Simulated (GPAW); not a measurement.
## Optical response of AgI (Iodargyrite)

Wanted: where AgI (Iodargyrite) starts to absorb, how strongly, and its refractive index. The cell comes from an older database entry, whose edges can differ from later determinations, mostly by under a per cent.

Main program and level: GPAW 26.7.0; DFT, LDA, plane-wave PAW (GPAW data sets), scalar-relativistic, RPA, optical limit.

The database entry behind the starting cell is an old determination (1935), so it need not match the best structure at ambient conditions.

## Step 1: Set-up

Symmetry: P6_3mc, No. 186, hexagonal system. Conventional cell: a = 4.590 Å, b = 4.590 Å, c = 7.520 Å, α = 90.00°, β = 90.00°, γ = 120.00°. Nearest to I lie 4 Ag at 2.78 to 2.82 Å. Nearest to Ag lie 4 I at 2.78 to 2.82 Å. Farther neighbours and most contacts between anions are not listed.

As a file:

```
I Ag
1.0
     4.59000    0.00000    0.00000
    -2.29500    3.97506    0.00000
     0.00000    0.00000    7.52000
I Ag
2 2
Direct
  0.33333 0.66667 0.50000
  0.66667 0.33333 0.00000
  0.33333 0.66667 0.13000
  0.66667 0.33333 0.63000
```

## Step 2: Ground state

The self-consistent density comes first; it also tells whether there is a gap, which decides the occupations and the need for a Drude term.

This step: DFT, LDA, plane-wave PAW (GPAW data sets), scalar-relativistic, ground state (GPAW 26.7.0).

Contents of gs.py:

```python
from ase import Atoms
from ase.dft.bandgap import bandgap
from gpaw import GPAW, PW, FermiDirac

atoms = Atoms(['I', 'I', 'Ag', 'Ag'],
              cell=[[4.590000000017, 0.000000000000, 0.000000000000],
                    [-2.295000000008, 3.975056603385, 0.000000000000],
                    [0.000000000000, 0.000000000000, 7.520000000000]],
              scaled_positions=[[0.333333333333, 0.666666666667, 0.500000000000],
                                [0.666666666667, 0.333333333333, 0.000000000000],
                                [0.333333333333, 0.666666666667, 0.130000000000],
                                [0.666666666667, 0.333333333333, 0.630000000000]],
              pbc=[True, True, True])
atoms.calc = GPAW(mode=PW(400), xc='LDA', kpts={'size': (6, 6, 3), 'gamma': True},
                  occupations=FermiDirac(0.05), maxiter=150, txt='gs.txt')
print('energy (eV)', atoms.get_potential_energy())
print('Fermi level (eV)', atoms.calc.get_fermi_level())
print('valence electrons', atoms.calc.get_number_of_electrons())
print('gap (eV)', bandgap(atoms.calc, output=None)[0])
print('direct gap (eV)', bandgap(atoms.calc, direct=True, output=None)[0])
atoms.calc.write('gs.gpw')
```

Command:

```
> OMP_NUM_THREADS=1 python gs.py
```

Numbers of over 12 decimals in the logs are rounded to 6 here.

What it wrote:

```text
__  _  _
 | _ |_)|_||  |
 |__||  | ||/\| - 26.7.0

Versions:
  Python: 3.12.14
  ASE:    3.29.0
  Numpy:  2.5.5
  Scipy:  1.18.1
  Libxc:  7.0.0

Input parameters:
  mode=PW(ecut=400.0),
  kpts=MonkhorstPack(size=(6, 6, 3), gamma=True),
  maxiter=150,
  occupations=Occupations(name='fermi-dirac', width=0.05, fixmagmom=False),
  xc=XC(name='LDA')

Diagonalizing LCAO Hamiltonian
Converting LCAO to pw mode

            Ag
        I

        Ag

            I

Atoms  # Å, Bohr magnetons
|   | symbol |         x |        y |        z |    initial magnetic moments |
| 0 |      I | -0.000000 | 2.650038 | 3.760000 | ( 0.0000,  0.0000,  0.0000) |
| 1 |      I |  2.295000 | 1.325019 | 0.000000 | ( 0.0000,  0.0000,  0.0000) |
| 2 |     Ag | -0.000000 | 2.650038 | 0.977600 | ( 0.0000,  0.0000,  0.0000) |
| 3 |     Ag |  2.295000 | 1.325019 | 4.737600 | ( 0.0000,  0.0000,  0.0000) |

Unit cell  # Å
| periodic |         x |        y |        z |  lengths |     angles |
|      yes |  4.590000 | 0.000000 | 0.000000 | 4.590000 |  90.000000 |
|      yes | -2.295000 | 3.975057 | 0.000000 | 4.590000 |  90.000000 |
|      yes |  0.000000 | 0.000000 | 7.520000 | 7.520000 | 120.000000 |

Number of symmetries: 6
Symmetry operations  # r_c * U_cc + t_c -> r_c
|   | kind |            matrix            |
| 0 |  σ   |  1, 1, 0,  0,-1, 0,  0, 0, 1 |
| 1 |  E   |  1, 0, 0,  0, 1, 0,  0, 0, 1 |
| 2 |  C3  |  0, 1, 0, -1,-1, 0,  0, 0, 1 |
| 3 |  σ   |  0,-1, 0, -1, 0, 0,  0, 0, 1 |
| 4 |  σ   | -1, 0, 0,  1, 1, 0,  0, 0, 1 |
| 5 |  C3  | -1,-1, 0,  1, 0, 0,  0, 0, 1 |

BZ-sampling:
  Number of BZ points: 108
  Number of IBZ points: 17

  Monkhorst-Pack size: [6, 6, 3]
  Monkhorst-Pack shift: [0.083333, 0.083333, 0.0]

K-points  # in reciprocal-cell coordinates
|     |                                coordinates |     weight |
|   0 | (  0.00000000,   0.00000000,   0.00000000) | 0.00925926 |
|   1 | (  0.00000000,   0.00000000,   0.33333333) | 0.01851852 |
|   2 | (  0.16666667,   0.00000000,  -0.33333333) | 0.05555556 |
|   3 | (  0.16666667,   0.00000000,   0.00000000) | 0.05555556 |
|   4 | (  0.16666667,   0.00000000,   0.33333333) | 0.05555556 |
|   5 | (  0.33333333,  -0.16666667,   0.00000000) | 0.05555556 |
|   6 | (  0.33333333,  -0.16666667,   0.33333333) | 0.11111111 |
|   7 | (  0.33333333,   0.00000000,  -0.33333333) | 0.05555556 |
|   8 | (  0.33333333,   0.00000000,   0.00000000) | 0.05555556 |
|   9 | (  0.33333333,   0.00000000,   0.33333333) | 0.05555556 |
| ... |                                            |            |
|  16 | (  0.50000000,   0.50000000,   0.33333333) | 0.05555556 |

Plane wave coefficients: 2539
Cutoff: 400.0 eV

Spin-components: 1 (collinear spins)
Bands:           32
Projectors:      22
Spin-degeneracy: 2
Datatype:        complex128

Parallelization:
  kpt:    1
  domain: 1
  band:   1

Density:
  Valence electrons: 48.0
  Components: 1
  Grid points: [24 24 35]
  Charge: 0.0  # |e|

Potential:
  Grid points: [24 24 35]

species:
  I:
    name:    Iodine
    id:
    Z:       53.0
    valence: 7
    core:    46
    charge:  0.0  # [|e|]
    compensation charges:
      type: gauss
      rc: 0.37  # [Å]
      lmax: 2
    cutoffs:
      filter: 2.06  # [Å]
      core: 2.90  # [Å]
    projectors
    | kind |    occ | energy [eV] | rcut [Å] |
    |   5s |  2.000 |     -17.626 |    1.164 |
    |   5p |  5.000 |      -7.241 |    1.164 |
    |    s |        |       9.585 |    1.164 |
    |    p |        |      19.970 |    1.164 |
    |    d |        |       0.000 |    1.164 |

    Using partial waves for I as LCAO basis

  Ag:
    name:    Silver
    id:
    Z:       47.0
    valence: 17
    core:    30
    charge:  0.0  # [|e|]
    compensation charges:
      type: gauss
      rc: 0.40  # [Å]
      lmax: 2
    cutoffs:
      filter: 2.35  # [Å]
      core: 2.19  # [Å]
    projectors
    | kind |    occ | energy [eV] | rcut [Å] |
    |   5s |  1.000 |      -4.708 |    1.286 |
    |   4p |  6.000 |     -58.678 |    1.328 |
    |   5p |  0.000 |      -0.844 |    1.328 |
    |   4d | 10.000 |      -7.664 |    1.180 |
    |    s |        |      22.503 |    1.286 |
    |    d |        |      19.547 |    1.180 |

    Using partial waves for Ag as LCAO basis

Reference energy: -675696.034964  # eV

eigensolver:
  PPCG
  Converge bands: occupied
  niter=2

density mixing:
  MSR1-Mixer
  Pratt-step length: 0.05
  Maximum mixing coefficient: 0.75
  Old densities: 10
  SVD Regularization: 0.005
  Good broyden scale: 1.0
  Trust region scale: 1.0
  Backstep threshold: 4.0
  History deletion threshold: 6.0
  Fourier metric: weight=20.0, sigma=0.015

occupation numbers:
  Fermi-Dirac:
    width: 0.0500  # eV

poisson solver:
  ecut: 3200.0  # eV

xc functional:
  name: None

convergence criteria:
- Maximum [total energy] change in last 3 cyles: 0.0005 eV / valence electron
- Maximum integral of absolute [dens]ity change: 0.0001 electrons / valence electron
- Maximum integral of absolute [eigenst]ate change: 4e-08 eV^2 / valence electron
maximum number of iterations: 150

SCF iterations
|iter     |      energy | eigst |  dens |
|iter:   1||  -12.451144 | -0.52 |       |
|iter:   2||  -12.407740 | -2.74 | -1.59 |
|iter:   3||  -12.273455 | -1.91 | -1.63 |
|iter:   4||  -12.264354 | -3.34 | -2.02 |
|iter:   5||  -12.262317c| -4.11 | -2.38 |
|iter:   6||  -12.262320c| -5.90 | -3.55 |
|iter:   7||  -12.262320c| -7.11 | -3.96 |
|iter:   8||  -12.262320c| -8.21c| -5.02c|

Converged in 8 steps
SCF loop duration: 18.158 s (2.270 s/step)
Energy contributions relative to reference atoms: (reference = -675696.034964)

Energy contributions:
  Kinetic:           7.714712
  Coulomb:          -8.815395
  Zero:              0.220917
  External:          0.000000
  Xc:              -11.382554
  Entropy:          -0.000001
  Spinorbit:         0.000000
  ----------------------------
  Free energy:     -12.262321
  Extrapolated:    -12.262320

dipole moment: (0.000014, 0.000040, -40.109783)  # |e|*Ang

Fermi level: 3.268
Eigenvalues  # (at kpt = [0.000, 0.000, 0.000])
| band index |      eig [eV] | occ [0-2] |
|          0 |       -51.292 |     2.000 |
|        ... |               |           |
|         16 |        -0.334 |     2.000 |
|         17 |        -0.334 |     2.000 |
|         18 |        -0.253 |     2.000 |
|         19 |         1.938 |     2.000 |
|         20 |         1.938 |     2.000 |
|         21 |         2.657 |     2.000 |
|         22 |         2.697 |     2.000 |
|         23 |         2.697 |     2.000 |
|         24 |         3.786 |     0.000 |
|         25 |         5.179 |     0.000 |
|         26 |         8.359 |     0.000 |
|         27 |         8.359 |     0.000 |
|         28 |         8.492 |     0.000 |
|         29 |         9.308 |     0.000 |
|         30 |         9.308 |     0.000 |
|         31 |         9.787 |     0.000 |

Gap: 1.088 eV
Transition (v -> c):
  (s=0, k=0, n=23, [0.00, 0.00, 0.00]) -> (s=0, k=0, n=24, [0.00, 0.00, 0.00])
No difference between direct/indirect transitions

--- standard output ---
energy (eV) -12.262320
Fermi level (eV) 3.267520
valence electrons 48.0
gap (eV) 1.088312
direct gap (eV) 1.088312
```

Wall time 20 s (1 thread of Arm Neoverse V2, shared host); peak memory 0.18 GiB.

Numbers from this step:

* energy: -12.26 eV
* Fermi energy: 3.268 eV
* gap on the k-mesh: 1.088 eV
* direct gap on the mesh: 1.088 eV
* electrons: 48

There is a gap, 1.09 eV on this mesh (points off the mesh can give less), so no carriers' term is needed.

## Step 3: Bands for the response

At the fixed density, many empty bands are solved on the mesh of the response, since the spectrum sums over them.

This step: DFT, LDA, plane-wave PAW (GPAW data sets), scalar-relativistic, bands at fixed density (GPAW 26.7.0).

Contents of nscf.py:

```python
from ase.dft.bandgap import bandgap
from gpaw import GPAW, FermiDirac

calc = GPAW('gs.gpw').fixed_density(kpts={'size': (10, 10, 4), 'gamma': True}, nbands=93, convergence={'bands': 87},
                                    occupations=FermiDirac(0.001), txt='nscf.txt')
print('gap (eV)', bandgap(calc, output=None)[0])
print('direct gap (eV)', bandgap(calc, direct=True, output=None)[0])
print('top band over the Fermi level (eV)', min(calc.get_eigenvalues(kpt=k)[86] for k in range(len(calc.get_ibz_k_points()))) - calc.get_fermi_level())
calc.write('full.gpw', mode='all')
```

Command:

```
> OMP_NUM_THREADS=1 python nscf.py
```

What it wrote:

```text
Diagonalizing LCAO Hamiltonian
Converting LCAO to pw mode
convergence criteria:
- Maximum integral of absolute [eigenst]ate change: 4e-08 eV^2 / valence electron
maximum number of iterations: 150

SCF iterations
|iter     |      energy | eigst |  dens |
|iter:   1||             | +3.46 |       |
|iter:   2||             | +2.25 |       |
|iter:   3||             | +1.27 |       |
|iter:   4||             | +0.21 |       |
|iter:   5||             | -0.69 |       |
|iter:   6||             | -1.44 |       |
|iter:   7||             | -2.09 |       |
|iter:   8||             | -2.75 |       |
|iter:   9||             | -3.38 |       |
|iter:  10||             | -4.02 |       |
|iter:  11||             | -4.59 |       |
|iter:  12||             | -5.18 |       |
|iter:  13||             | -5.73 |       |
|iter:  14||             | -6.26 |       |
|iter:  15||             | -6.70 |       |
|iter:  16||             | -7.07 |       |
|iter:  17||             | -7.28 |       |
|iter:  18||             | -7.42c|       |
SCF steps: 18
  __  _  _
 | _ |_)|_||  |
 |__||  | ||/\| - 26.7.0

Versions:
  Python: 3.12.14
  ASE:    3.29.0
  Numpy:  2.5.5
  Scipy:  1.18.1
  Libxc:  7.0.0

Input parameters:
  mode=PW(ecut=400.0),
  convergence={'bands': 87},
  gpts=array([24, 24, 35]),
  kpts=MonkhorstPack(size=(10, 10, 4), gamma=True),
  maxiter=150,
  nbands=93,
  occupations=Occupations(name='fermi-dirac', width=0.001, fixmagmom=False),
  parallel={},
  xc=XC(name='LDA')

--- standard output ---
gap (eV) 1.088312
direct gap (eV) 1.088312
top band over the Fermi level (eV) 30.343218
```

The job ended after 5.5 min (1 thread; peak memory 0.38 GiB).

## Step 4: Dielectric function, RPA

Transitions between filled and empty bands, summed over the zone, give the optical response, so mesh, band count and broadening shape it.

The induced potential is part of this response.

This step: DFT, LDA, plane-wave PAW (GPAW data sets), scalar-relativistic, RPA, optical limit (GPAW 26.7.0).

Contents of df.py:

```python
from gpaw.response.df import DielectricFunction

df = DielectricFunction('full.gpw', frequencies={'type': 'nonlinear', 'domega0': 0.03, 'omega2': 8},
                        ecut=50,
                        eta=0.15,
                        nbands=87,
                        txt='df.txt')
for direction in ['x', 'z']:
    df.get_dielectric_function(xc='RPA', direction=direction, filename=f'df_{direction}.csv')
```

Command:

```
> OMP_NUM_THREADS=1 python df.py
```

What it wrote:

```text
Using integrator: PointIntegrator
NonLinearFrequencyDescriptor(from 0.000 to 87.150 eV, 528 points)
Nonperiodic BCs:  [False False False]
Using integrator: PointIntegrator
NonLinearFrequencyDescriptor(from 0.000 to 87.150 eV, 528 points)
Nonperiodic BCs:  [False False False]

Calculating chi0 body with:
    Ground state adapter containing:
    Number of spins: 1
    Number of kpoints: 400
    Number of irreducible kpoints: 50
    Number of completely occupied states: 24
    Number of partially occupied states: 24

    Linear response parametrization:
    q_c: [0.0, 0.0, 0.0]
    Number of frequency points: 528
    Planewave cutoff: 50.0
    Number of bands: 87
    Number of planewaves: 111
    Broadening (eta): 0.15

Integrating chi0 body.

Symmetries of q_c:
    Direct symmetries (Uq -> q): 6
    Indirect symmetries (TUq -> q): 6
In total 12 allowed symmetries.

50 groups of equivalent kpoints. 87.5% reduction.

Integral kind: spectral function

Calculating chi0 optical extensions with:
    Ground state adapter containing:
    Number of spins: 1
    Number of kpoints: 400
    Number of irreducible kpoints: 50
    Number of completely occupied states: 24
    Number of partially occupied states: 24

    Linear response parametrization:
    Number of frequency points: 528
    Planewave cutoff: 50.0
    Number of bands: 87
    Number of planewaves: 111
    Broadening (eta): 0.15
Integrating chi0 head and wings.

Symmetries of q_c:
    Direct symmetries (Uq -> q): 6
    Indirect symmetries (TUq -> q): 6
In total 12 allowed symmetries.

50 groups of equivalent kpoints. 87.5% reduction.

Integral kind: spectral function wings
```

Elapsed: 56 s, on 1 thread; peak memory 0.56 GiB.

This step gave:

```
electronic dielectric constant ε∞, mean over x, y and z (by symmetry where fewer were run) : 5.408
```

The Im ε has structure finer than the step of the table below, so its rows give means over 0.5 eV, whole bins alone (the curve runs from 0 to 19.9 eV). Peaks (eV: height): E ∥ x 2.32: 2.09, 4.38: 4.51, 5.97: 5.42; E ∥ z 1.66: 2.32, 3.98: 5.10, 4.75: 6.19, 6.07: 6.13, 6.99: 5.21.

Sum at mesh points, not converged in k; values under the direct gap are tails of Lorentzian lines. The Im ε by photon energy; means over each step:

```tsv
photon energy (eV)	E ∥ x	E ∥ z
0.5	0.0988	0.104
1.0	0.624	0.670
1.5	0.885	1.46
2.0	1.23	1.09
2.5	1.64	1.73
3.0	2.24	2.14
3.5	3.38	3.38
4.0	3.94	4.57
4.5	4.16	5.23
5.0	3.81	4.17
5.5	4.32	3.74
6.0	5.15	5.50
6.5	4.50	4.39
7.0	4.70	4.89
7.5	4.34	4.40
8.0	3.67	3.70
8.5	2.74	2.73
9.0	2.62	2.78
9.5	1.99	2.17
10.0	1.74	1.71
10.5	1.54	1.53
11.0	1.34	1.19
11.5	1.16	1.02
12.0	0.940	0.926
12.5	0.833	0.849
13.0	0.840	0.823
13.5	0.708	0.714
14.0	0.698	0.748
14.5	0.692	0.777
15.0	0.709	0.810
15.5	0.684	0.704
16.0	0.686	0.649
16.5	0.691	0.649
17.0	0.651	0.663
17.5	0.575	0.542
18.0	0.514	0.448
18.5	0.467	0.457
19.0	0.452	0.497
19.5	0.433	0.439
```

The reflectivity at normal incidence has structure finer than the step of the table below, so its rows give means over 0.5 eV, whole bins alone (the curve runs from 0 to 19.9 eV). Peaks (eV: height): E ∥ x 8.15: 30.1, 9.28: 28.8; E ∥ z 1.56: 19.8, 3.94: 24.8, 4.79: 28.1, 6.12: 28.8, 8.09: 31.7, 9.62: 32.1, 10.66: 28.3.

Sum at mesh points, not converged in k. Reflectivity at normal incidence against photon energy; means over each step:

```tsv
photon energy (eV)	E ∥ x (%)	E ∥ z (%)
0.5	16.1	16.9
1.0	16.8	18.0
1.5	16.8	18.4
2.0	17.6	16.7
2.5	17.3	17.8
3.0	19.6	20.1
3.5	21.2	21.9
4.0	21.1	23.4
4.5	20.9	24.8
5.0	19.5	21.3
5.5	21.3	19.2
6.0	24.9	26.3
6.5	23.4	23.5
7.0	25.8	26.5
7.5	27.4	28.1
8.0	29.4	30.8
8.5	27.4	27.0
9.0	26.5	26.7
9.5	27.0	30.7
10.0	23.1	25.5
10.5	23.3	26.8
11.0	20.9	23.8
11.5	20.4	20.2
12.0	19.1	16.7
12.5	13.3	13.3
13.0	12.4	12.6
13.5	10.3	9.32
14.0	7.96	7.71
14.5	6.74	7.39
15.0	6.60	8.11
15.5	6.21	8.51
16.0	5.96	6.86
16.5	6.30	6.45
17.0	6.57	7.23
17.5	6.35	7.39
18.0	5.44	5.22
18.5	4.53	4.04
19.0	3.95	4.34
19.5	3.45	4.20
```

The loss function −Im 1/ε at q → 0 has structure finer than the step of the table below, so its rows give means over 1 eV, whole bins alone (the curve runs from 0 to 19.9 eV). Peaks (eV: height): E ∥ x 13.3: 1.27, 17.6: 1.13; E ∥ z 13.3: 1.28, 17.6: 1.29.

Sum at mesh points, not converged in k; values under the direct gap are tails of Lorentzian lines. The loss function −Im 1/ε at q → 0 by energy loss; means over each step:

```tsv
energy loss (eV)	E ∥ x	E ∥ z
1	0.0161	0.0163
2	0.0409	0.0447
3	0.0553	0.0512
4	0.104	0.0935
5	0.139	0.162
6	0.161	0.157
7	0.206	0.202
8	0.275	0.274
9	0.392	0.367
10	0.556	0.529
11	0.738	0.789
12	1.05	1.08
13	1.16	1.16
14	1.12	1.04
15	0.994	1.02
16	0.960	1.09
17	1.06	1.12
18	1.08	1.12
19	0.923	0.949
```

The Im ε, E ∥ x has structure finer than the step of the table below, so its rows give means over 1 eV, whole bins alone (the curve runs from 0 to 19.9 eV). Peaks (eV: height): without local fields 6.0: 7.95; with local fields 2.3: 2.09, 4.4: 4.51, 6.0: 5.42.

Sum at mesh points, not converged in k; values under the direct gap are tails of Lorentzian lines. The Im ε, E ∥ x by photon energy; means over each step:

```tsv
photon energy (eV)	without local fields	with local fields
1	0.511	0.513
2	1.37	1.37
3	2.32	2.23
4	4.30	4.00
5	4.68	3.91
6	7.10	4.85
7	6.87	4.56
8	3.92	3.64
9	2.54	2.48
10	1.81	1.74
11	1.35	1.33
12	0.985	0.954
13	0.885	0.813
14	0.811	0.692
15	0.856	0.701
16	0.790	0.688
17	0.605	0.647
18	0.454	0.513
19	0.408	0.451
```

From ε follow the optical constants at some laser and lamp lines:

```tsv
wavelength (nm)	n x	k x	R (%) x	1/α x	n z	k z	R (%) z	1/α z
1550	2.39	0.054	16.8	2.3 µm	2.45	0.052	17.6	2.4 µm
1064	2.32	0.182	16.0	465 nm	2.43	0.220	17.7	384 nm
633	2.38	0.242	17.1	208 nm	2.31	0.180	15.9	280 nm
450	2.47	0.323	18.7	111 nm	2.44	0.271	18.0	132 nm
365	2.50	0.613	20.8	47 nm	2.64	0.601	22.4	48 nm
248	2.12	0.935	20.1	21 nm	1.68	1.124	20.5	18 nm
193	1.79	1.257	23.6	12 nm	1.70	1.259	23.4	12 nm
```

Below the direct gap, k and the depth come from the tails of the Lorentzian lines, not from transitions.

Rows near the edge hang on the gap, which this functional as a rule makes too small, and phonon-assisted absorption is left out.

## Step 5: Outcome

| Quantity | Value |
| --- | --- |
| electronic dielectric constant ε∞, mean over x, y and z (by symmetry where fewer were run) (RPA) | 5.41 |

At this level (LDA, RPA) AgI has a mean ε∞ = 5.41 and n = 2.39 at 1550 nm (E ∥ x). On the mesh the gap is 1.09 eV and the least direct gap 1.09 eV. Local fields change the static value along x from 5.95 to 5.32 (-11 %). The static values by axis are 5.32 (x), 5.58 (z). Excitons and phonon-assisted transitions are missing; LDA gaps are as a rule too small, which pulls the onset down and ε∞ up. Spin-orbit coupling is left out although heavy atoms are present. The mesh misses the corner K of the hexagonal zone, so gaps read from it can be too wide where band edges lie there. In this version of GPAW the matrix elements of the optical limit are incomplete, which can lower ε − 1 by up to a tenth where first-row anions or d states rule, and shift it by more in d metals. The sum runs over mesh points 0.21 Å⁻¹ apart with no interpolation, so peaks are partly noise of the mesh; over so small a direct gap single mesh points weigh heavily, so ε∞, n and their changes from run to run can be far off.

[Machine, clock and banner lines and Python warnings are left out of the logs.]

[Logs are printed without paths, hosts, clocks, repeated set-up lines and the standing remarks that a program may print on its own settings, such as how far it seeks lower states.]

[Hosts, paths, dates, database ids (printed as entryN), source tags and the programs' standing remarks are cut or masked in the printed files.]
